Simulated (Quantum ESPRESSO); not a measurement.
## CsV2O5: Hubbard U from linear response

Wanted: U for V in CsV2O5 without fitting to experiment, with its cost and its spread between recipes.

Main program and level: Quantum ESPRESSO 7.5; functionals named at each step; plane waves, U on orthogonalised atomic orbitals unless named otherwise, collinear spin, no spin–orbit coupling.

### 1. The starting structure

Symmetry: P6mm, No. 183, hexagonal system. The conventional cell has a = 5.890 Å, b = 5.890 Å, c = 5.626 Å, α = 90.00°, β = 90.00°, γ = 120.00°. Nearest to Cs lie 12 O at 3.61 to 3.62 Å. Nearest to V lie 4 O at 1.65 to 1.82 Å. O has 2 V at 1.82 Å and 2 Cs at 3.61 Å nearest. Nearest to O lie 1 V at 1.65 Å and 3 Cs at 3.62 Å. Farther neighbours and most contacts between anions are not listed.

As a file:

```cif
data_structure
_symmetry_space_group_name_H-M 'P6mm'
_symmetry_Int_Tables_number 183
_cell_length_a 5.8898
_cell_length_b 5.8898
_cell_length_c 5.6264
_cell_angle_alpha 90.000
_cell_angle_beta 90.000
_cell_angle_gamma 120.000
_cell_volume 169.03
loop_
_atom_site_label
_atom_site_type_symbol
_atom_site_symmetry_multiplicity
_atom_site_Wyckoff_symbol
_atom_site_fract_x
_atom_site_fract_y
_atom_site_fract_z
_atom_site_occupancy
Cs1 Cs 1 a 0.00000 0.00000 0.88633 1
V1 V 2 b 0.33333 0.66667 0.40075 1
O1 O 3 c 0.50000 0.00000 0.51492 1
O2 O 2 b 0.33333 0.66667 0.10744 1
```

The cell comes from a database of computed structures, and need not be the one that the compound takes in experiment.

### 2. The magnetic state

The response depends on the magnetic state, so a state is chosen first, with a typed U.

2 starts were run under PBE with U = 3.04 eV on V d, ortho-atomic projectors, Quantum ESPRESSO with GBRV potentials; the lowest per atom is taken, and its run is shown. Energies are taken at zero occupation width.

pw.in

```
&control
  calculation = 'scf'
  prefix = 'pw'
  outdir = './tmp/'
  pseudo_dir = './pseudo/'
  verbosity = 'low'
/
&system
  ibrav = 0
  nat = 8
  ntyp = 3
  ecutwfc = 45
  ecutrho = 360
  nbnd = 47
  occupations = 'smearing'
  smearing = 'fd'
  degauss = 0.00367493
  nspin = 2
  starting_magnetization(1) = 0.1538
/
&electrons
  conv_thr = 2.0e-08
  electron_maxstep = 120
  mixing_beta = 0.3
  mixing_mode = 'plain'
/
ATOMIC_SPECIES
  V 50.9415 V.upf
  Cs 132.9055 Cs.upf
  O 15.9990 O.upf
CELL_PARAMETERS angstrom
  5.88977024 0.00000000 0.00000000
  -2.94488512 5.10069065 0.00000000
  0.00000000 0.00000000 5.62642800
ATOMIC_POSITIONS crystal
  V 0.33333333 0.66666667 0.40074800
  V 0.66666667 0.33333333 0.40074800
  Cs 0.00000000 0.00000000 0.88632900
  O 0.50000000 0.00000000 0.51491500
  O 0.00000000 0.50000000 0.51491500
  O 0.33333333 0.66666667 0.10743600
  O 0.66666667 0.33333333 0.10743600
  O 0.50000000 0.50000000 0.51491500
K_POINTS automatic
  5 5 4 0 0 0
HUBBARD {ortho-atomic}
U V-3d 3.04
```

Started as:

```bash
> OMP_NUM_THREADS=1 mpirun -n 4 pw.x -nk 4 -in pw.in > pw.out
```

What it wrote:

```text
Program PWSCF v.7.5 starts
[...]
unit-cell volume          =    1140.6613 (a.u.)^3
     number of atoms/cell      =            8
[...]
number of electrons       =        65.00
     number of Kohn-Sham states=           47
     kinetic-energy cutoff     =      45.0000  Ry
     charge density cutoff     =     360.0000  Ry
     scf convergence threshold =      2.0E-08
[...]
Exchange-correlation= SLA  PW   PBE  PBE
[...]
Hubbard projectors: ortho-atomic
     Hubbard parameters of DFT+U (Dudarev formulation) in eV:
[...]
atomic species   magnetization
[...]
12 Sym. Ops. (no inversion) found
[...]
number of k points=    15  Fermi-Dirac smearing, width (Ry)=  0.0037
[...]
Number of occupied Hubbard levels =    6.0000
     Atomic wfc used for Hubbard projectors are orthogonalized
[...]
iteration #  1     ecut=    45.00 Ry     beta= 0.30
[...]
Number of occupied Hubbard levels =    4.1444
[...]
total energy              =    -513.88625346 Ry
     estimated scf accuracy    <       4.13378568 Ry
     total magnetization       =     1.00 Bohr mag/cell
     absolute magnetization    =     2.20 Bohr mag/cell
     iteration #  2     ecut=    45.00 Ry     beta= 0.30
[...]
total energy              =    -514.20153110 Ry
     estimated scf accuracy    <       4.23411290 Ry
     total magnetization       =     1.00 Bohr mag/cell
[...]
k = 0.0000 0.2309 0.0000 (  5817 PWs)   bands (ev):
[...]
k = 0.0000 0.2309-0.5234 (  5798 PWs)   bands (ev):
[...]
k = 0.0000 0.4619-0.5234 (  5812 PWs)   bands (ev):
[...]
------ SPIN DOWN ----------
[...]
k = 0.2000 0.3464-0.5234 (  5812 PWs)   bands (ev):
[...]
k = 0.2000 0.5774 0.0000 (  5842 PWs)   bands (ev):
[...]
k = 0.2000 0.5774 0.2617 (  5816 PWs)   bands (ev):
[...]
8.1849   8.6055   8.8193   9.4949   9.8800  10.4999  10.8054
          k = 0.2000 0.5774-0.5234 (  5824 PWs)   bands (ev):
[...]
0.3536   0.6362   0.8350   0.9792   1.5145   1.5308   1.5884   1.6647
     5.9062   6.4919   6.5356   6.8214   7.3121   7.5254   7.6797   8.0993
     8.1204   8.5908   9.4097   9.6997  10.0471  10.3652  10.8131
     the Fermi energy is     4.8242 ev
!    total energy              =    -514.89509179 Ry
     estimated scf accuracy    <          4.4E-09 Ry
     smearing contrib. (-TS)   =      -0.00082322 Ry
     internal energy E=F+TS    =    -514.89426857 Ry
     The total energy is F=E-TS. E is the sum of the following terms:
     one-electron contribution =    -413.59313736 Ry
     hartree contribution      =     225.84033165 Ry
     xc contribution           =    -105.57553072 Ry
     ewald contribution        =    -222.03755884 Ry
     Hubbard energy            =       0.47162670 Ry
     total magnetization       =     1.00 Bohr mag/cell
     absolute magnetization    =     1.93 Bohr mag/cell
     convergence has been achieved in  15 iterations
=------------------------------------------------------------------------------=
   JOB DONE.
=------------------------------------------------------------------------------=
```

Wall time 62 s (4 MPI ranks of Arm Neoverse V2, shared host); peak memory 1 GiB.

```csv
start,atoms,final state,energy (meV an atom)
parallel ++,8,ferromagnetic,0.0
compensated +−,8,non-magnetic,34.7
```

Spin moment in the sphere by atom:

```csv
atom,spin moment in the sphere (μB)
Cs1,-0.001
V2,0.464
V3,0.464
O4,-0.082
O5,-0.082
O6,-0.069
O7,-0.069
O8,-0.082
```

### 3. Reference state for the response (PBE, q = 0 alone, QE, GBRV)

The response needs a tightly converged ground state with the Hubbard machinery on and a vanishing or chosen U.

The potential files are GBRV's for PBE; pw.x takes the functional from them. The tables below number the atoms in the order of the source structure, while pw.in lists the atoms with a U first.

Edit pw.in of step 2 so:

```diff
@@ -13,3 +13,4 @@
   ecutrho = 360
-  nbnd = 47
+  nbnd = 46
+  force_symmorphic = .true.
   occupations = 'smearing'
@@ -18,6 +19,6 @@
   nspin = 2
-  starting_magnetization(1) = 0.1538
+  starting_magnetization(1) = 0.0385
 /
 &electrons
-  conv_thr = 2.0e-08
+  conv_thr = 2.0e-11
   electron_maxstep = 120
@@ -44,4 +45,4 @@
 K_POINTS automatic
-  5 5 4 0 0 0
+  4 4 3 0 0 0
 HUBBARD {ortho-atomic}
-U V-3d 3.04
+U V-3d 1e-08
```

What it wrote:

```text
[banner, memory and clock lines left out]
Program PWSCF v.7.5 starts
[...]
unit-cell volume          =    1140.6613 (a.u.)^3
     number of atoms/cell      =            8
[...]
number of electrons       =        65.00
     number of Kohn-Sham states=           46
     kinetic-energy cutoff     =      45.0000  Ry
     charge density cutoff     =     360.0000  Ry
     scf convergence threshold =      2.0E-11
[...]
Exchange-correlation= SLA  PW   PBE  PBE
[...]
Hubbard projectors: ortho-atomic
     Hubbard parameters of DFT+U (Dudarev formulation) in eV:
[...]
atomic species   magnetization
[...]
12 Sym. Ops. (no inversion) found
[...]
number of k points=     8  Fermi-Dirac smearing, width (Ry)=  0.0037
[...]
Number of occupied Hubbard levels =    6.0000
     Atomic wfc used for Hubbard projectors are orthogonalized
[...]
iteration #  1     ecut=    45.00 Ry     beta= 0.30
[...]
Number of occupied Hubbard levels =    4.3516
[...]
total energy              =    -514.41698600 Ry
     estimated scf accuracy    <       3.78139305 Ry
     total magnetization       =     0.86 Bohr mag/cell
     absolute magnetization    =     0.92 Bohr mag/cell
     iteration #  2     ecut=    45.00 Ry     beta= 0.30
[...]
total energy              =    -514.47250245 Ry
     estimated scf accuracy    <       6.11519211 Ry
[...]
8.1483   8.1483   8.6610   9.8434  10.4947  10.6867
          k = 0.0000 0.2887 0.0000 (  5815 PWs)   bands (ev):
[...]
7.7488   8.1490   8.3372   9.6389  10.3128  10.6144
[...]
k = 0.0000-0.5774 0.0000 (  5808 PWs)   bands (ev):
[...]
k = 0.0000-0.5774 0.3489 (  5834 PWs)   bands (ev):
[...]
------ SPIN DOWN ----------
[...]
k = 0.0000-0.5774 0.0000 (  5808 PWs)   bands (ev):
[...]
k = 0.0000-0.5774 0.3489 (  5834 PWs)   bands (ev):
[...]
k = 0.2500 0.4330 0.0000 (  5820 PWs)   bands (ev):
[...]
7.9726   8.2958   8.3749   9.7602   9.9777  10.6143
          k = 0.2500 0.4330 0.3489 (  5821 PWs)   bands (ev):
[...]
0.2029   0.6396   0.7081   0.9864   1.4275   1.4309   1.5304   1.5646
     5.2716   5.9714   6.2066   6.3656   6.9069   7.0285   7.5441   7.8128
     8.0031   8.3571   9.0399   9.6634   9.8373  10.5084
     the Fermi energy is     5.1204 ev
!    total energy              =    -515.37480891 Ry
     estimated scf accuracy    <          1.4E-11 Ry
     smearing contrib. (-TS)   =      -0.00107901 Ry
     internal energy E=F+TS    =    -515.37372990 Ry
     The total energy is F=E-TS. E is the sum of the following terms:
     one-electron contribution =    -414.03135089 Ry
     hartree contribution      =     226.26690378 Ry
     xc contribution           =    -105.57172394 Ry
     ewald contribution        =    -222.03755884 Ry
     Hubbard energy            =       0.00000000 Ry
     total magnetization       =     0.94 Bohr mag/cell
     absolute magnetization    =     1.20 Bohr mag/cell
     convergence has been achieved in  19 iterations
```

Wall time 49 s (4 MPI ranks); peak memory 1.1 GiB.

Numbers from this step:

- magnetization: 0.94 μB
- final state: ferromagnetic
- largest moment: 0.336 μB

The largest moment is 0.34 μB here against 0.46 μB in the state chosen above, so the response is measured on a state that differs from it.

### 4. PBE, q = 0 alone, QE, GBRV

The cheapest recipe shifts the site in the one cell. hp.x does this by perturbation theory on a saved ground state with a vanishing U.

hp.in

```
&inputhp
  prefix = 'pw'
  outdir = './tmp/'
  nq1 = 1, nq2 = 1, nq3 = 1
  conv_thr_chi = 1.0e-06
  iverbosity = 2
/
```

Started as:

```bash
> OMP_NUM_THREADS=1 mpirun -n 4 hp.x -nk 4 -in hp.in > hp.out
```

What it wrote:

```text
[banner, memory and clock lines left out]
Program HP v.7.5 starts
[...]
Calculation of Hubbard parameters using the HP code based on DFPT
[...]
Exchange-correlation= PBE
[...]
unit-cell volume          =     1140.6613 (a.u.)^3
     number of atoms/cell      =             8
[...]
Input Hubbard parameters (in eV):
[...]
The grid of q-points ( 1, 1, 1)  (  1 q-points ) :
[...]
Calculation for q #   1 = (   0.0000000   0.0000000   0.0000000 )
[...]
unit-cell volume          =    1140.6613 (a.u.)^3
     number of atoms/cell      =            8
[...]
number of electrons       =        65.00
     number of Kohn-Sham states=           46
     kinetic-energy cutoff     =      45.0000  Ry
     charge density cutoff     =     360.0000  Ry
     Exchange-correlation= PBE
[...]
Hubbard projectors: ortho-atomic
     Hubbard parameters of DFT+U (Dudarev formulation) in eV:
[...]
atomic species   magnetization
[...]
6 Sym. Ops. (no inversion) found
[...]
number of k points=     9  Fermi-Dirac smearing, width (Ry)=  0.0037
[...]
Number of occupied Hubbard levels =    6.7900
     Atomic wfc used for Hubbard projectors are orthogonalized
[...]
G cutoff = 1129.6326  ( 131711 G-vectors)     FFT grid: ( 72, 72, 72)
     G cutoff =  564.8163  (  46491 G-vectors)  smooth grid: ( 48, 48, 45)
[...]
Atomic wfc used for the projector on the Hubbard manifold are orthogonalized
[...]
atom #  1   q point #   1   iter #   1
[...]
chi:   1  -0.6941470935
      chi:   2   0.1655652263
[...]
atom #  1   q point #   1   iter #   2
[...]
chi:   1   1.0098641987   residue:    1.7040112922
      chi:   2  -0.6662143354   residue:    0.8317795618
[...]
atom #  1   q point #   1   iter #   3
[...]
chi:   1  -0.1132051423   residue:    1.1230693409
      chi:   2   0.1214124666   residue:    0.7876268020
[...]
atom #  1   q point #   1   iter #   4
[...]
chi:   1  -0.1440996088   residue:    0.0308944666
      chi:   2  -0.0020296721   residue:    0.1234421387
[...]
atom #  1   q point #   1   iter #   5
[...]
atom #  1   q point #   1   iter #   6
[...]
atom #  1   q point #   1   iter #  26
[...]
atom #  1   q point #   1   iter #  27
[...]
chi:   2   0.0006949934   residue:    0.0000010731
[...]
atom #  1   q point #   1   iter #  28
[...]
chi:   1  -0.1406016103   residue:    0.0000005403
      chi:   2   0.0006951591   residue:    0.0000001657
[...]
CONVERGENCE HAS BEEN REACHED
[...]
q #   1 =  0.000000000   0.000000000   0.000000000
     Post-processing calculation of Hubbard parameters ...
[...]
```

Wall time 6 min (4 MPI ranks); peak memory 1.3 GiB.

Site by site:

```csv
site,electrons,χ₀ (1/eV),χ (1/eV),U (eV)
V (site 1 of hp.x),3.395,-0.6941,-0.1406,5.58
V (site 2 of hp.x),3.395,-0.6941,-0.1406,5.58
```

For V the on-site elements alone give 1/χ₀ − 1/χ = 5.67 eV, and the program reports 5.58 eV from the full matrices.

Hubbard_parameters.dat:

```text
=-------------------------------------------------------------------------------=

                                 Hubbard U parameters:

       site n.  type  label  spin  new_type  new_label  manifold  Hubbard U (eV)
         1        1   V        1      1         V          3d       5.5850
         2        1   V        1      1         V          3d       5.5850

  =-------------------------------------------------------------------------------=

          chi0 matrix :
   -0.694147    0.165565

    0.165565   -0.694147

          chi matrix :
   -0.140602    0.000695

    0.000695   -0.140602

        chi0^{-1} matrix :
   -1.527517   -0.364337

   -0.364337   -1.527517

        chi^{-1} matrix :
   -7.112468   -0.035165

   -0.035165   -7.112468

         Hubbard matrix :
    5.584951   -0.329172

   -0.329172    5.584951
```

U on V is 5.58 eV. All images of the site are shifted together here, so the value is not converged.

The response is measured on a state that is ferromagnetic, 0.3 μB.

### 5. SCF at the computed U (PBE+U (5.58 eV, computed), QE, GBRV)

A last run at the computed value shows what it does to the state.

Edit pw.in of step 3 so:

```diff
@@ -14,3 +14,2 @@
   nbnd = 46
-  force_symmorphic = .true.
   occupations = 'smearing'
@@ -22,3 +21,3 @@
 &electrons
-  conv_thr = 2.0e-11
+  conv_thr = 2.0e-08
   electron_maxstep = 120
@@ -47,2 +46,2 @@
 HUBBARD {ortho-atomic}
-U V-3d 1e-08
+U V-3d 5.58
```

Started as:

```bash
> OMP_NUM_THREADS=1 mpirun -n 4 pw.x -nk 4 -in pw.in > pw.out
```

What it wrote:

```text
[banner, memory and clock lines left out]
Program PWSCF v.7.5 starts
[...]
unit-cell volume          =    1140.6613 (a.u.)^3
     number of atoms/cell      =            8
[...]
number of electrons       =        65.00
     number of Kohn-Sham states=           46
     kinetic-energy cutoff     =      45.0000  Ry
     charge density cutoff     =     360.0000  Ry
[...]
The total energy is F=E-TS. E is the sum of the following terms:
     one-electron contribution =    -413.28537055 Ry
     hartree contribution      =     225.58737921 Ry
     xc contribution           =    -105.60055394 Ry
     ewald contribution        =    -222.03755884 Ry
     Hubbard energy            =       0.82800323 Ry
     total magnetization       =     1.00 Bohr mag/cell
     absolute magnetization    =     2.84 Bohr mag/cell
     convergence has been achieved in  16 iterations
[key lines of the parts left out:]
!    total energy              =    -514.50891320 Ry
the Fermi energy is     4.4510 ev
```

It took 40 s on 4 MPI ranks; peak memory 1 GiB.

This step gave:

| Property | Result |
| --- | --- |
| magnetization | 1 μB |
| final state | ferromagnetic |
| largest moment | 0.607 μB |

### 6. Reference state for the response (PBE, q-mesh 2×2×1, QE, GBRV)

The response needs a tightly converged ground state with the Hubbard machinery on and a vanishing or chosen U.

Edit pw.in of step 5 so:

```diff
@@ -14,2 +14,3 @@
   nbnd = 46
+  force_symmorphic = .true.
   occupations = 'smearing'
@@ -21,3 +22,3 @@
 &electrons
-  conv_thr = 2.0e-08
+  conv_thr = 2.0e-11
   electron_maxstep = 120
@@ -46,2 +47,2 @@
 HUBBARD {ortho-atomic}
-U V-3d 5.58
+U V-3d 1e-08
```

What it wrote:

```text
[banner, memory and clock lines left out]
Program PWSCF v.7.5 starts
[...]
unit-cell volume          =    1140.6613 (a.u.)^3
     number of atoms/cell      =            8
[...]
number of electrons       =        65.00
     number of Kohn-Sham states=           46
     kinetic-energy cutoff     =      45.0000  Ry
     charge density cutoff     =     360.0000  Ry
[...]
The total energy is F=E-TS. E is the sum of the following terms:
     one-electron contribution =    -414.03135089 Ry
     hartree contribution      =     226.26690378 Ry
     xc contribution           =    -105.57172394 Ry
     ewald contribution        =    -222.03755884 Ry
     Hubbard energy            =       0.00000000 Ry
     total magnetization       =     0.94 Bohr mag/cell
     absolute magnetization    =     1.20 Bohr mag/cell
     convergence has been achieved in  19 iterations
[key lines of the parts left out:]
!    total energy              =    -515.37480891 Ry
the Fermi energy is     5.1204 ev
```

It took 48 s on 4 MPI ranks; peak memory 1.1 GiB; 3.2 min of CPU time.

This step gave:

* magnetization: 0.94 μB
* final state: ferromagnetic
* largest moment: 0.336 μB

The largest moment is 0.34 μB here against 0.46 μB in the state chosen above, so the response is measured on a state that differs from it.

### 7. PBE, q-mesh 2×2×1, QE, GBRV

A mesh of wavevectors stands for a supercell in which the shifted site is farther from its images. hp.x does this by perturbation theory on a saved ground state with a vanishing U.

hp.in

```
&inputhp
  prefix = 'pw'
  outdir = './tmp/'
  nq1 = 2, nq2 = 2, nq3 = 1
  conv_thr_chi = 1.0e-06
  iverbosity = 2
/
```

Started as:

```bash
> OMP_NUM_THREADS=1 mpirun -n 4 hp.x -nk 4 -in hp.in > hp.out
```

What it wrote:

```text
[banner, memory and clock lines left out]
Program HP v.7.5 starts
[...]
Calculation of Hubbard parameters using the HP code based on DFPT
[...]
Exchange-correlation= PBE
[...]
unit-cell volume          =     1140.6613 (a.u.)^3
     number of atoms/cell      =             8
[...]
Input Hubbard parameters (in eV):
[...]
The grid of q-points ( 2, 2, 1)  (  2 q-points ) :
[...]
Calculation for q #   1 = (   0.0000000   0.0000000   0.0000000 )
[...]
unit-cell volume          =    1140.6613 (a.u.)^3
     number of atoms/cell      =            8
[...]
number of electrons       =        65.00
     number of Kohn-Sham states=           46
     kinetic-energy cutoff     =      45.0000  Ry
     charge density cutoff     =     360.0000  Ry
     Exchange-correlation= PBE
[...]
Hubbard projectors: ortho-atomic
     Hubbard parameters of DFT+U (Dudarev formulation) in eV:
[...]
atomic species   magnetization
[...]
6 Sym. Ops. (no inversion) found
[...]
number of k points=     9  Fermi-Dirac smearing, width (Ry)=  0.0037
[...]
Number of occupied Hubbard levels =    6.7900
     Atomic wfc used for Hubbard projectors are orthogonalized
[...]
G cutoff = 1129.6326  ( 131711 G-vectors)     FFT grid: ( 72, 72, 72)
     G cutoff =  564.8163  (  46491 G-vectors)  smooth grid: ( 48, 48, 45)
[...]
Atomic wfc used for the projector on the Hubbard manifold are orthogonalized
[...]
atom #  1   q point #   1   iter #   1
[...]
chi:   1  -0.6941470935
      chi:   2   0.1655652263
[...]
atom #  1   q point #   1   iter #   2
[...]
chi:   1   1.0098641987   residue:    1.7040112922
      chi:   2  -0.6662143354   residue:    0.8317795618
[...]
atom #  1   q point #   1   iter #   3
[...]
chi:   1  -0.1132051423   residue:    1.1230693409
[...]
G cutoff = 1129.6326  ( 131711 G-vectors)     FFT grid: ( 72, 72, 72)
     G cutoff =  564.8163  (  46491 G-vectors)  smooth grid: ( 48, 48, 45)
[...]
Atomic wfc used for the projector on the Hubbard manifold are orthogonalized
[...]
chi:   1  -1.0640199385
      chi:   2  -0.0498438812
[...]
atom #  1   q point #   2   iter #  22
[...]
atom #  1   q point #   2   iter #  23
      chi:   1  -0.1432503438   residue:    0.0000000056
      chi:   2  -0.0001936393   residue:    0.0000008755
[...]
CONVERGENCE HAS BEEN REACHED
[...]
q #   1 =  0.000000000   0.000000000   0.000000000
[...]
q #   2 =  0.000000000  -0.577350269   0.000000000
[...]
Post-processing calculation of Hubbard parameters ...
[...]
```

Wall time 14 min (4 MPI ranks); peak memory 1.5 GiB; 58 min of CPU time.

Site by site:

```csv
site,electrons,χ₀ (1/eV),χ (1/eV),U (eV)
V (site 1 of hp.x),3.395,-0.9716,-0.1426,5.93
V (site 2 of hp.x),3.395,-0.9716,-0.1426,5.93
```

For V the on-site elements alone give 1/χ₀ − 1/χ = 5.98 eV, and the program reports 5.93 eV from the full matrices.

U on V is 5.93 eV here against 5.58 eV (+6 %) in the run that differs in the way the response is sampled alone (PBE, q = 0 alone, QE, GBRV), at 2.2 times its CPU time (pw.x runs counted).

The response is measured on a state that is ferromagnetic, 0.3 μB.

(Part 1 of 2 ends here.)

[Logs and program files are shortened in this print: banners, set-up blocks, solver, clock and traceback lines can be left out without a mark of their own.]

[Logs are printed without paths, hosts, clocks, repeated set-up lines and the standing remarks that a program may print on its own settings, such as how far it seeks lower states.]

[Hosts, paths, dates, database ids (printed as entryN), source tags and the programs' standing remarks are cut or masked in the printed files.]

[Where a cell is said to come from a database of computed structures, the database is the Materials Project.]
